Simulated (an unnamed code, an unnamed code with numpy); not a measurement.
# SnO2: deformation potentials from strained cells, part 2 of 2

What does a small strain do to the gap and valleys of SnO2? The cell was relaxed beforehand at this level; its volume lies 3.6 % under that of the starting entry.

unnamed code; DFT PBEsol, scalar-relativistic, plane waves, PAW; PAW set soft_1.

So far. Step 5 (Strained cell: uniform, -0.5 %): The pressure is 1.37 GPa.

### 8. Strained cell: shear along [111], +0.5 %

A shear along [111] gives the trigonal potential and C44. The ions follow it, since the sublattices can shift against each other.

The cell differs from the one that the last finished run ended in (a 6.305 → 6.352 Å, b 6.305 → 6.352 Å, c 6.320 → 6.352 Å, α 59.9 → 59.3°, β 59.9 → 59.3°, γ 60.2 → 59.3°).

Contents of input.yaml:

```yaml
crystal:
  lattice:
    - [0.0446916776, 4.4915135947, 4.4915135947]
    - [4.4915135947, 0.0446916776, 4.4915135947]
    - [4.4915135947, 4.4915135947, 0.0446916776]
  atoms:
    - { symbol: Sn, position: [0.125, 0.125, 0.625] }
    - { symbol: Sn, position: [0.625, 0.125, 0.125] }
    - { symbol: Sn, position: [0.125, 0.625, 0.125] }
    - { symbol: Sn, position: [0.125, 0.125, 0.125] }
    - { symbol: O, position: [0.8906378909, 0.8906378909, 0.8906378909] }
    - { symbol: O, position: [0.8906378909, 0.3280863274, 0.8906378909] }
    - { symbol: O, position: [0.8906378909, 0.8906378909, 0.3280863274] }
    - { symbol: O, position: [0.3280863274, 0.8906378909, 0.8906378909] }
    - { symbol: O, position: [0.9219136726, 0.3593621091, 0.3593621091] }
    - { symbol: O, position: [0.3593621091, 0.3593621091, 0.9219136726] }
    - { symbol: O, position: [0.3593621091, 0.9219136726, 0.3593621091] }
    - { symbol: O, position: [0.3593621091, 0.3593621091, 0.3593621091] }
kpoints:
  mp_grid: { grid: [4, 4, 4] }
hamiltonian:
  xc: pbesol
  pseudopotentials: { kind: paw, paw: { folder: soft_1 }, xc_functional: pbe }
scf:
  occupations: { method: gaussian, width: 0.01 }
  n_extra_bands: 13
output:
  forces: true
  stress: true
  eigenvalues: true
  eigenstates: { kpoints: [[0.0, 0.0, 0.0], [0.0, 0.0, 0.0]] }
  write_potential: true
  volumetric_format: npy
basis:
  ecutwfc: 600.0
relax:
  adjacent_minimum: "off"
  f_tol: 0.002
  max_steps: 30
```

The run is started by

```bash
$ dft run input.yaml --threads 4 --pin off --max-ram 10240MiB --backend cpu --events-out ev --progress --plain --runs-dir out
```

Numbers of over 12 decimals in the logs are rounded to 6 here.

Output:

```text
[...]
Crystal: 12 atoms, lattice volume = 178.516 Å³
Basis set: ecut = 600 eV, 5997 PW (Γ), exchange–correlation on 108×108×108 points (8 copies of the dense FFT grid, shifted against one another)
Bands: 65, of which v1, the nominal top of the filled ones, is band 52 counted from 1 (51 counted from 0)
Symmetry: 12 space group operations
[...]
- { symbol: O, position: [0.890997, 0.890997, 0.890997] }
    - { symbol: O, position: [0.890299, 0.328460, 0.890299] }
    - { symbol: O, position: [0.890299, 0.890299, 0.328460] }
    - { symbol: O, position: [0.328460, 0.890299, 0.890299] }
    - { symbol: O, position: [0.921540, 0.359701, 0.359701] }
    - { symbol: O, position: [0.359701, 0.359701, 0.921540] }
    - { symbol: O, position: [0.359701, 0.921540, 0.359701] }
    - { symbol: O, position: [0.359003, 0.359003, 0.359003] }
[key lines of the parts left out:]
SCF converged after 5 iterations
Free energy (F): -28283.959442 eV
Fermi energy:    6.511501 eV
P = ⅓ Tr σ = 0.0075 GPa (0.075 kbar)
```

Run time: 13 s. Hardware: 4 threads of Arm Neoverse V2, shared host; peak memory 0.84 GiB.

From the run's Fermi level; bands 1 to 52 are filled. Levels at the listed points:

```tsv
k1	k2	k3	band 50 (eV)	band 51 (eV)	band 52 (eV)	band 53 (eV)	band 54 (eV)	band 55 (eV)
0	0	0	-1.063	-0.98	-0.98	0.98	4.449	4.51
0	0	0	-1.063	-0.98	-0.98	0.98	4.449	4.51
```

### 9. Strained cell: shear along [111], -0.5 %

The opposite sign, so that central differences cancel the even orders.

The cell differs from the one that the last finished run ended in (a 6.352 → 6.289 Å, b 6.352 → 6.289 Å, c 6.352 → 6.289 Å, α 59.3 → 60.7°, β 59.3 → 60.7°, γ 59.3 → 60.7°).

Edit input.yaml of step 8 so:

```diff
@@ -2,5 +2,5 @@
   lattice:
-    - [0.0446916776, 4.4915135947, 4.4915135947]
-    - [4.4915135947, 0.0446916776, 4.4915135947]
-    - [4.4915135947, 4.4915135947, 0.0446916776]
+    - [-0.0446916776, 4.4468219171, 4.4468219171]
+    - [4.4468219171, -0.0446916776, 4.4468219171]
+    - [4.4468219171, 4.4468219171, -0.0446916776]
   atoms:
```

Output:

```text
[...]
Crystal: 12 atoms, lattice volume = 178.516 Å³
Basis set: ecut = 600 eV, 5949 PW (Γ), exchange–correlation on 108×108×108 points (8 copies of the dense FFT grid, shifted against one another)
Bands: 65, of which v1, the nominal top of the filled ones, is band 52 counted from 1 (51 counted from 0)
Symmetry: 12 space group operations
[...]
- { symbol: O, position: [0.890267, 0.890267, 0.890267] }
    - { symbol: O, position: [0.890958, 0.327729, 0.890958] }
    - { symbol: O, position: [0.890958, 0.890958, 0.327729] }
    - { symbol: O, position: [0.327729, 0.890958, 0.890958] }
    - { symbol: O, position: [0.922271, 0.359042, 0.359042] }
    - { symbol: O, position: [0.359042, 0.359042, 0.922271] }
    - { symbol: O, position: [0.359042, 0.922271, 0.359042] }
    - { symbol: O, position: [0.359733, 0.359733, 0.359733] }
[key lines of the parts left out:]
SCF converged after 5 iterations
Free energy (F): -28283.959608 eV
Fermi energy:    6.524436 eV
P = ⅓ Tr σ = 0.0071 GPa (0.071 kbar)
```

Wall time 13 s (4 threads); peak memory 0.85 GiB.

From the run's Fermi level; bands 1 to 52 are filled. Levels at the listed points:

```tsv
k1	k2	k3	band 50 (eV)	band 51 (eV)	band 52 (eV)	band 53 (eV)	band 54 (eV)	band 55 (eV)
0	0	0	-1.047	-1.047	-0.9671	0.9671	4.456	4.456
0	0	0	-1.047	-1.047	-0.9671	0.9671	4.456	4.456
```

### 10. Deformation potentials

Levels of different cells share no zero. Differences between bands need none; single edges are taken against the potential at the nuclei and a deep semicore band.

This step: DFT PBEsol, scalar-relativistic, plane waves, PAW; PAW set soft_1 (unnamed code with numpy post-processing).

This step gave:

```
bulk modulus                            : 89 GPa
conduction volume potential             : -6.913 eV, from the deepest semicore band
valence volume potential                : -0.743 eV, from the deepest semicore band
C11                                     : 137.9 GPa
C12                                     : 64.5 GPa
C44                                     : 71.9 GPa
shear deformation potential b           : -0.43 eV (Bir-Pikus, valence band at Γ)
shear deformation potential d           : -3.129 eV (Bir-Pikus, valence band at Γ)
effective acoustic potentials           : 6.91, 3.89 eV, electrons and holes, as the scattering model takes them: the volume part, with a shear part where a uniaxial potential or b and d were obtained; below cubic symmetry the r.m.s. over the strain directions that were run, each counted once
volume deformation potential of the gap : -6.17 eV, dE_gap/dlnV
pressure coefficient of the gap         : 69.3 meV/GPa
```

Central differences at +-0.005; hydro per unit volume strain; trig: xy = yz = xz; mean over a degenerate set; potential at the nuclei: smooth potential under a Gaussian of 0.2 Å, mean over atoms; neither reference gives absolute potentials. Deformation, by row:

```tsv
strain	band	point	kx (Å⁻¹)	ky (Å⁻¹)	kz (Å⁻¹)	dE/d(strain), from the electrostatic potential at the nuclei (eV)	the same from the deepest semicore band (eV)	lowest branch less the mean (eV)	highest branch less the mean (eV)
hydro	conduction	Γ	0	0	0	-4.888	-6.913	-	-
hydro	valence	Γ	0	0	0	1.282	-0.743	0	0
zz	conduction	Γ	0	0	0	-4.889	-6.916	-	-
zz	valence	Γ	0	0	0	1.283	-0.744	-0.86	0.43
trig	conduction	Γ	0	0	0	-0.008	-	-	-
trig	valence	Γ	0	0	0	-0.01	-	-10.84	5.419
```

One per cent more volume, by uniform scaling, moves the gap of 1.99 eV by -62 meV.

### 11. Outcome

```yaml
bulk_modulus: 89 GPa
conduction_volume_potential: -6.913 eV, from the deepest semicore band
valence_volume_potential: -0.743 eV, from the deepest semicore band
c11: 137.9 GPa
c12: 64.5 GPa
c44: 71.9 GPa
shear_deformation_potential_b: -0.43 eV (Bir-Pikus, valence band at Γ)
shear_deformation_potential_d: -3.129 eV (Bir-Pikus, valence band at Γ)
effective_acoustic_potentials: 6.91, 3.89 eV, electrons and holes, as the scattering model takes them: the volume part, with a shear part where a uniaxial potential or b and d were obtained; below cubic symmetry the r.m.s. over the strain directions that were run, each counted once
volume_deformation_potential_of_the_gap: -6.17 eV, dE_gap/dlnV
pressure_coefficient_of_the_gap: 69.3 meV/GPa
```

**Reading.** The gap changes by -6.17 eV per unit of uniform volume strain, and by 69 meV per GPa of hydrostatic pressure. Uniform shrinking of the cell opens the gap. Differences between bands need no reference. Shifts of a single edge depend on the reference, and neither one used here is absolute. Spin–orbit coupling is left out, which can shift and split bands of the heavier elements. The PAW files were made for PBE, whichever functional acts on the valence electrons.

[Launcher and loader lines and one remark on files are left out of these logs.]

[Logs are printed without paths, hosts, clocks, repeated set-up lines and the standing remarks that a program may print on its own settings, such as how far it seeks lower states.]

[Hosts, paths, dates, database ids (printed as entryN), source tags and the programs' standing remarks are cut or masked in the printed files.]
